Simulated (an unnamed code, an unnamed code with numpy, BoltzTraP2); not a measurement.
# BN: Seebeck coefficient, 900 K against p-type doping, fitted and tested on a withheld row

System: BN, 1 B and 1 N in the cell, space group Fmm2. Cell as run: a = 3.922, b = 2.487, c = 3.506 Å, angles 79.8, 38.6, 61.6°, 2 atoms. From the study “Carriers in BN”.

Method: DFT LDA, scalar-relativistic, plane waves, PAW (unnamed code). Settings shared by all rows: cutoff 420 eV. Semilocal functionals usually give gaps that are too small, and light masses that are too light along with them.

Boltzmann transport in rigid bands with a constant relaxation time, without phonon drag. Mean of the diagonal.

The table, with one value held back:

```csv
p-type doping (cm⁻³),"Seebeck coefficient, 900 K (μV/K)"
1.000e17,920.9
1.000e18,722.5
3.000e18,627.9
1.000e19,?
3.000e19,430.4
1.000e20,329.0
3.000e20,240.8
1.000e21,156.8
```

**Question.** Fit the rows given and predict the Seebeck coefficient, 900 K at p-type doping = 1.000e19 cm⁻³.

**Law.** For a non-degenerate semiconductor the Seebeck coefficient moves by (k/e) ln 10 = 198 μV/K for each decade of carriers, a straight line in log10 n. Only rows with |S| over 200 μV/K (a picked bound, near the onset of degeneracy) and past any maximum of |S| are used. In symbols, S = c0 + c1 log10 n, with Seebeck coefficient, 900 K in μV/K.

**Fit.** Least squares on 6 rows: the means are 18.9052 for log10 n and 545.25 for the value; the sums about the means are Sxx = 8.62863 and Sxy = -1692.48. So c1 = Sxy/Sxx = -196.147 and c0 = 545.25 − c1 × 18.9052 = 4253.45.

```csv
p-type doping (cm⁻³),log10 n,computed,fit,computed − fit
1.000e17,17,920.9,918.95,1.95
1.000e18,18,722.5,722.80,-0.30
3.000e18,18.477,627.9,629.24,-1.34
3.000e19,19.477,430.4,433.09,-2.69
1.000e20,20,329.0,330.51,-1.51
3.000e20,20.477,240.8,236.95,3.85
```

The slope is -196 μV/K a decade, 99 % of the non-degenerate 198.

**Prediction.** At p-type doping = 1.000e19 cm⁻³, log10 n = 19, so the law predicts 526.66 μV/K. The computed value is 524.4 μV/K, 2.26 below the prediction (0.4 % of it). The row lies between fitted rows, so this is an interpolation. The miss is about equal to the rms residual of the fit, 2.24.

Wall times in the study that this comes from, which may hold more runs than are used here (unnamed code, LDA, BN, 2 atoms, cutoff 420 eV), all on 2 threads of Arm Neoverse V2, shared host:

| run | k-mesh | dense mesh | runs | wall time |
| --- | --- | --- | --- | --- |
| SCF | 8×8×8 | – | 1 | 0.82 s |
| cell relaxation | 12×12×12 | – | 2 | 7.5 to 32 s each |
| SCF, dense-mesh levels and bands, from a saved state | 12×12×12 | 12×12×12 | 1 | 4.7 s |
| SCF and states at listed k-points, from a saved state | 12×12×12 | – | 3 | 3.1 to 3.9 s each |

[Launcher and loader lines and one remark on files are left out of these logs.]

[Logs are printed without paths, hosts, clocks, repeated set-up lines and the standing remarks that a program may print on its own settings, such as how far it seeks lower states.]

[Hosts, paths, dates, database ids (printed as entryN), source tags and the programs' standing remarks are cut or masked in the printed files.]
